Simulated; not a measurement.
# Charge state +1 of Cd_Zn in ZnS (F-43m), part 2 of 2

How does the lattice of ZnS (F-43m) respond to Cd_Zn at charge +1, and which states lie at the filling edge? The model is a cell of 54 host atoms with 1 Zn taken out and 1 Cd put in.

Plane-wave PAW DFT, r2SCAN; relaxation and single points of a defect supercell at fixed charge in a uniform background.

So far: The structure; Relaxing the atoms, r2SCAN.

### Step 3. Levels and charges at this geometry

Level of this step: plane-wave PAW DFT, r2SCAN; single point of a charged defect supercell on the structure relaxed with r2SCAN; PAW set soft_1.

Defect states can disperse in a cell of this size, so the energy is taken again at a 2×2×2 shifted mesh, on the relaxed structure. This run also reports how far each state near the gap is spread, and the spin density at the nuclei.

The sampling is now a 2×2×2 shifted mesh.

Input file qp1_M1.point/input.yaml:

```yaml
crystal:
  checkpoint: "../qp1_M1.relax.run"
  host: checkpoint
total_charge: 1
basis:
  ecutwfc: 500
  xc_grid: 2
hamiltonian:
  xc: r2scan
  pseudopotentials: { kind: paw, paw: { folder: soft_1 } }
kpoints:
  mp_grid: { grid: [2, 2, 2], shift: [0.5, 0.5, 0.5] }
magnetization:
  spin_polarized: true
  initial_magnetization: 1
  spin_locking: { lock_magnetization: hard }
scf:
  occupations: { method: fermi_dirac, width: 0.01 }
  max_iter: 80
output:
  forces: true
  eigenvalues: true
  charged_corrections:
    epsilon: 6.09
    static_epsilon: 9.21
    defect_position: [0.666667, 0.333333, 0.666667]
  eigenstates: { localisation: true }
  populations: true
  efg: {}
checkpoint:
  read: "../qp1_M1.relax.run"
  write: "../qp1_M1.point.run"
  compress: false
  write_wavefunctions: false
  write_every: 100000
```

Run with:

```bash
$ dft run input.yaml --threads 4 --pin off --max-ram 15073MiB --backend cpu --events-out ev --progress --plain --runs-dir out
```

Numbers of over 12 decimals in the logs are rounded to 6 here.

Log:

```text
[...]
crystal.checkpoint: the structure is that of <dir>, a `relax` run, at its step 7: its result, under r2scan at a charge of 1 e; 54 atoms read, 0 with a starting moment; crystal.structure_sha256 for this input is
Cd: output.efg is read without spin–orbit coupling, which moves field gradients at and beside such atoms by some per cent and up to a factor of two; PAW files take it under magnetization.noncollinear and magnetization.spin_orbit
[...]
Crystal: 54 atoms, lattice volume = 1057.178 Å³
Basis set: ecut = 500 eV, 26813 PW (Γ), exchange–correlation on 180×180×180 points (8 copies of the dense FFT grid, shifted against one another)
Bands: 301, of which v1, the nominal top of the filled ones, is band 247 counted from 1 (246 counted from 0)
Symmetry: 1 space group operations
[...]
k-points: 4 of 8 (time reversal used)
[...]
Stability of the state it starts from, as read at its close in the collinear treatment: not read, because the mixer in use, unlike msr1, does not test its closes by its own steps (another_mixer); its run was given moments
Starting moments: Σ|m| = 1 μB on 54 of 54 sites; this step starts from the density that it was given
[...]
SCF iter   1: F=—  HF=-119250.843083 eV  |F-HF|=—  |Δ(HF+E_count)|=         —  Δρ=1.55e-3 (↑1.04e-3 ↓1.55e-3)  dr2=6.89e-2  dr2_τ=7.19e-4  dr2_m=3.21e-3  M=1.000 μB ∫|m|=1.146 μB  β_m=1.20  ethr=1.35e-5  ⟨swp⟩=13.1  Hψ=20153  notcnv=0  defer=33
[...]
spin=Collinear: Kerker preconditioning applied to the charge; magnetization (m = ρ↑ − ρ↓) channel mixes plain (no charge-response kernel on spin).
SCF iter   2: F=—  HF=-119250.843103 eV  |F-HF|=—  |Δ(HF+E_count)|=   2.05e-5  Δρ=9.92e-4 (↑8.72e-4 ↓9.92e-4)  dr2=4.19e-2  dr2_τ=5.47e-5  dr2_m=1.29e-4  M=1.000 μB ∫|m|=1.144 μB  β_m=1.20  ethr=1.35e-5  ⟨swp⟩=2.5  Hψ=3567  notcnv=0  defer=393  κ⁻¹=1.0e0(r=1)
[...]
SCF iter  12: F=-119250.836569 eV  HF=-119250.836569 eV  |F-HF|=5.05e-9  |Δ(HF+E_count)|=   7.10e-9  Δρ=7.02e-7 (↑5.82e-7 ↓7.02e-7)  dr2=1.12e-8  dr2_τ=2.41e-10  dr2_m=3.77e-10  M=1.000 μB ∫|m|=1.141 μB  ethr=5.73e-12  ⟨swp⟩=3.0  Hψ=6312  notcnv=0
SCF 1 converged in 12 iterations: F = -119250.836569 eV  dr2 = 1.12e-8
[...]
this state was not tested for a lower state beside it, because the mixer in use, unlike msr1, does not test its closes by its own steps (another_mixer; see scf.mixing.algorithm and scf.lower_state_search)
SCF converged after 12 iterations
Magnetization: 1.0000 μB (247.0000 up, 246.0000 down)
Absolute magnetization: 1.1467 μB (∫|ρ↑−ρ↓|, with the PAW one-centre terms)
[...]
Per-site moments (μB) at R_I (Å): [(0.00371299, 0.959133), (0.029540, 0.955971), (0.00368193, 0.958631), [... 51 left out ...]
Free energy (F): -119250.836569 eV
[...]
Internal energy: -119250.831853 eV  (E = F + TS)
E sigma→0 (E₀):  -119250.834211 eV
Entropy (-TS):   -0.004716 eV (-0.087 meV/atom)
Fermi energy:    5.599924 (↑ 7.270842, ↓ 5.537773) eV
[...]
--- Forces (eV/Å), atoms counted from 1 ---
  atom   1  Zn     0.03522265     0.01994668     0.00543989
  atom   2  S     -0.04222553    -0.00086255    -0.00183554
  [... 2 atoms left out ...]
  atom   5  Zn     0.05498564     0.02240067    -0.02140223
  [... 3 atoms left out ...]
  atom   9  Zn     0.04318926     0.01443627     0.00213938
  [... 1 atom left out ...]
  atom  11  Zn     0.04794781     0.02781443    -0.00137996
  [... 10 atoms left out ...]
  atom  22  S      0.00361197     0.01775520     0.03815534
  [... 1 atom left out ...]
  atom  24  S     -0.06771428    -0.04988880    -0.00589843
  [... 3 atoms left out ...]
  atom  28  S     -0.05557362    -0.04048240    -0.00809853
  [... 11 atoms left out ...]
  atom  40  S     -0.06423946    -0.03037844    -0.00106306
  [... 6 atoms left out ...]
  atom  47  Cd     0.05559453     0.03374516    -0.00183375
  [... 3 atoms left out ...]
  atom  51  Zn     0.03719425     0.02242078     0.00410719
  [... 1 atom left out ...]
  atom  53  Zn     0.04276040     0.03027021    -0.00375647
  [... 1 atom left out ...]
  max |Σ_I F_I| component: 1.22e-3 eV/Å
--- PAW observables at the nuclei: V_zz in 10²¹ V/m², potentials from the cell's mean, atoms counted from 1 ---
  [... 8 lines on atoms farther from the defect left out ...]
  atom   5  Zn V_zz =    -0.762925   η = 0.2310   by run symmetry: allowed
            electrostatic potential = -3942.504725 V   contact ρ = 169878.573346 e/Å³   contact ρ_s (e/Å³): all electrons -0.159781, valence -0.155925
  [... 6 lines on atoms farther from the defect left out ...]
  atom   9  Zn V_zz =    -0.719518   η = 0.6440   by run symmetry: allowed
[...]
atom  11  Zn V_zz =    -0.640009   η = 0.9510   by run symmetry: allowed
[...]
atom  22  S  V_zz =    -1.781647   η = 0.0047   by run symmetry: allowed
[...]
atom  24  S  V_zz =    -0.765471   η = 0.7741   by run symmetry: allowed
[...]
atom  28  S  V_zz =    -0.767791   η = 0.7681   by run symmetry: allowed
[...]
atom  40  S  V_zz =    -0.762831   η = 0.7589   by run symmetry: allowed
[...]
atom  47  Cd V_zz =    -1.786316   η = 0.2341   by run symmetry: allowed
[...]
atom  51  Zn V_zz =    -0.685034   η = 0.9775   by run symmetry: allowed
[...]
atom  53  Zn V_zz =    -0.673244   η = 0.6548   by run symmetry: allowed
[...]
--- Charged-cell corrections in eV (Makov–Payne, q = +1.000 e, ε = 6.090 of the electrons, 9.210 with the ions) ---
[...]
E_corr1          = +0.335193  (monopole, q²α_M/2εL)
  F Makov-Payne    = n/a  (the rows are of the electrons' constant alone; dft place-levels tells what screens the charge)
[...]
--- Band table (eV; the first three rows and the last of 8) ---
[...]
[... further k-points left out ...]
--- Löwdin populations: 54 sites ---
  site symbol       q [e]    m [muB]
     0     Zn     10.6701     0.0006
     1      S      7.1027     0.0456
  [... 2 atoms left out ...]
     4     Zn     10.6668     0.0010
  [... 3 atoms left out ...]
     8     Zn     10.6669     0.0011
  [... 1 atom left out ...]
    10     Zn     10.6664     0.0010
  [... 10 atoms left out ...]
    21      S      7.1057     0.0408
  [... 1 atom left out ...]
    23      S      7.1012     0.0530
  [... 3 atoms left out ...]
    27      S      7.1018     0.0515
  [... 11 atoms left out ...]
    39      S      7.1022     0.0507
  [... 6 atoms left out ...]
    46     Cd     18.6916     0.0018
  [... 3 atoms left out ...]
    50     Zn     10.6670     0.0011
  [... 1 atom left out ...]
    52     Zn     10.6664     0.0010
  [... 1 atom left out ...]
  spilling = 0.010276 (of n_electrons = 493.000000)
```

It took 5.9 min on 4 threads of Arm Neoverse V2, shared host; peak memory 8.2 GiB; 22 min of CPU time.

Under r2SCAN at a 2×2×2 shifted mesh the largest force component on this structure is 0.07 eV/Å.

States next to the filling edge at the first k-point, on the run's own zero (eigenstates.tsv). The participation number counts the atoms that a state is spread over, of 54; bands count from 0.

| spin | band | energy (eV) | occupation | participation | largest share on | share |
| --- | --- | --- | --- | --- | --- | --- |
| down | 239 | 5.056 | 1.00 | 36.6 | S6 | 0.04 |
| down | 240 | 5.089 | 1.00 | 34.2 | S40 | 0.07 |
| down | 241 | 5.093 | 1.00 | 33.7 | S24 | 0.07 |
| down | 242 | 5.203 | 1.00 | 40.5 | S22 | 0.06 |
| down | 243 | 5.287 | 1.00 | 40.0 | S40 | 0.05 |
| down | 244 | 5.299 | 1.00 | 39.9 | S24 | 0.06 |
| down | 245 | 5.706 | 0.00 | 40.6 | S40 | 0.04 |
| down | 246 | 5.714 | 0.00 | 40.3 | S24 | 0.05 |
| down | 247 | 8.889 | 0.00 | 53.1 | Cd47 | 0.03 |
| down | 248 | 9.634 | 0.00 | 51.5 | Zn31 | 0.03 |
| down | 249 | 9.777 | 0.00 | 51.0 | Cd47 | 0.04 |
| up | 241 | 5.044 | 1.00 | 33.9 | S24 | 0.07 |
| up | 242 | 5.187 | 1.00 | 41.0 | S22 | 0.06 |
| up | 243 | 5.237 | 1.00 | 40.6 | S40 | 0.05 |
| up | 244 | 5.247 | 1.00 | 40.5 | S24 | 0.05 |
| up | 245 | 5.653 | 1.00 | 41.1 | S40 | 0.04 |
| up | 246 | 5.659 | 1.00 | 40.9 | S24 | 0.04 |
| up | 247 | 8.879 | 0.00 | 53.1 | Cd47 | 0.03 |
| up | 248 | 9.634 | 0.00 | 51.5 | Zn31 | 0.03 |
| up | 249 | 9.774 | 0.00 | 50.9 | Cd47 | 0.04 |
| up | 250 | 9.939 | 0.00 | 45.6 | Zn21 | 0.06 |
| up | 251 | 9.968 | 0.00 | 50.2 | Zn23 | 0.03 |

Löwdin populations of the atoms near the centre, and their excess over far atoms of the same element, which can also hold differences between inequivalent host sites (the log counts sites from 0):

```
atom  distance from the centre (Å)  electrons  excess
Cd47                          0.02     18.692       -
 S40                          2.48      7.102  -0.004
 S28                          2.48      7.102  -0.005
 S22                          2.50      7.106  -0.001
 S24                          2.50      7.101  -0.005
Zn51                          3.83     10.667  -0.003
 Zn9                          3.83     10.667  -0.003
Zn11                          3.84     10.666  -0.004
```

The atoms' spheres hold 0.77 of the 1 μB, none over 0.04 μB.

Isotropic hyperfine couplings from the contact spin densities (Fermi contact term with core polarisation, no dipolar part), the largest:

```csv
atom,isotope,distance from the centre (Å),contact spin density (e/Å³),A (MHz)
Cd47,111Cd,0.02,-0.415,58.6
Zn37,67Zn,3.84,-0.165,-6.9
Zn25,67Zn,3.84,-0.164,-6.8
Zn51,67Zn,3.83,-0.164,-6.8
Zn9,67Zn,3.83,-0.162,-6.7
Zn35,67Zn,3.84,-0.161,-6.7
Zn5,67Zn,3.84,-0.160,-6.6
Zn43,67Zn,3.85,-0.159,-6.6
Zn21,67Zn,6.60,-0.157,-6.5
Zn53,67Zn,3.84,-0.156,-6.5
```

From the caveats of place-levels on the r2SCAN run of this state at a 2×2×2 shifted mesh, each cut to its opening words:

- charge +1 (1 μB): it parts from the run at its places by a charge that spreads by about 3.5 Å along one vector (1.6 Å or more is wide), by its potential at epsilon 6.09, taken [...]
- charge +1 (1 μB): a band-filling correction moves a carrier to the host's band edge, which changes its energy by -0.226 eV
- charge +1 (1 μB): its moments are held at its close (magnetization.spin_locking), by a field of 0.060 eV a Bohr magneton, and its energy and levels are of the state that this [...]
- charge +1 (1 μB): flagged: stability check not made

### Step 4. Results

* charge: +1
* total moment: 1.00 μB, locked in the input
* energy gained in the first finished relaxation of this state as set up: 1.21 eV, from the randomly displaced start
* largest displacement from the ideal sites: 0.17 Å
* neighbours of Cd47: S 2.47, S 2.49, S 2.49, S 2.50, Zn 3.83, Zn 3.83, Zn 3.83, Zn 3.84, Zn 3.84, Zn 3.84, Zn 3.84, Zn 3.84, Zn 3.84, Zn 3.86 Å
* move of Cd47 off its site: 0.03 Å
* states at the filling edge: filled in part

What this shows: At charge +1 the cell relaxes by 1.21 eV from its start (a figure that depends in part on that start) in its first finished relaxation; after the last one (r2SCAN) atoms stand up to 0.17 Å from the ideal sites. place-levels (r2SCAN) holds charge +1 at 1 μB, and puts (+1/0) at 0.00 eV (with band filling) above the valence top, with a gap of 2.70 eV. The energy fell by 1.214 eV from the randomly displaced start; against the sites as typed, S22 ends farthest off, by 0.17 Å, once the mean shift is taken out. Against a neutral run at the same places, place-levels reads the difference in charge as wide (3.50 Å where it is widest against the cell, wide from 1.62 Å); the carrier so read can be that of either run. Under r2SCAN at a 2×2×2 shifted mesh, some levels at the filling edge are filled in part, under a smearing of 0.01 eV. Under r2SCAN at a 2×2×2 shifted mesh, the place-levels run that reads this state adds a band-filling term of -0.23 eV, which it does where it finds carriers beyond a band edge of the host. Under r2SCAN the spin or a carrier reads as spread out; as far as it is, those hyperfine couplings shrink as the cell grows and aren't those of a centre alone. Keep in mind: r2SCAN makes the gap too small and tends to spread out bound carriers; spin–orbit coupling, which can matter with heavy atoms, is left out.

[Logs are printed without paths, hosts, clocks, repeated set-up lines and the standing remarks that a program may print on its own settings, such as how far it seeks lower states.]

[Hosts, paths, dates, database ids (printed as entryN), source tags and the programs' standing remarks are cut or masked in the printed files.]

[A defect's name tells the site on which it was built; relaxed atoms can leave that site.]

[For some hosts the program warned that the k-mesh of the response run may be too coarse for force constants and the static dielectric constant; such warnings are not shown here.]
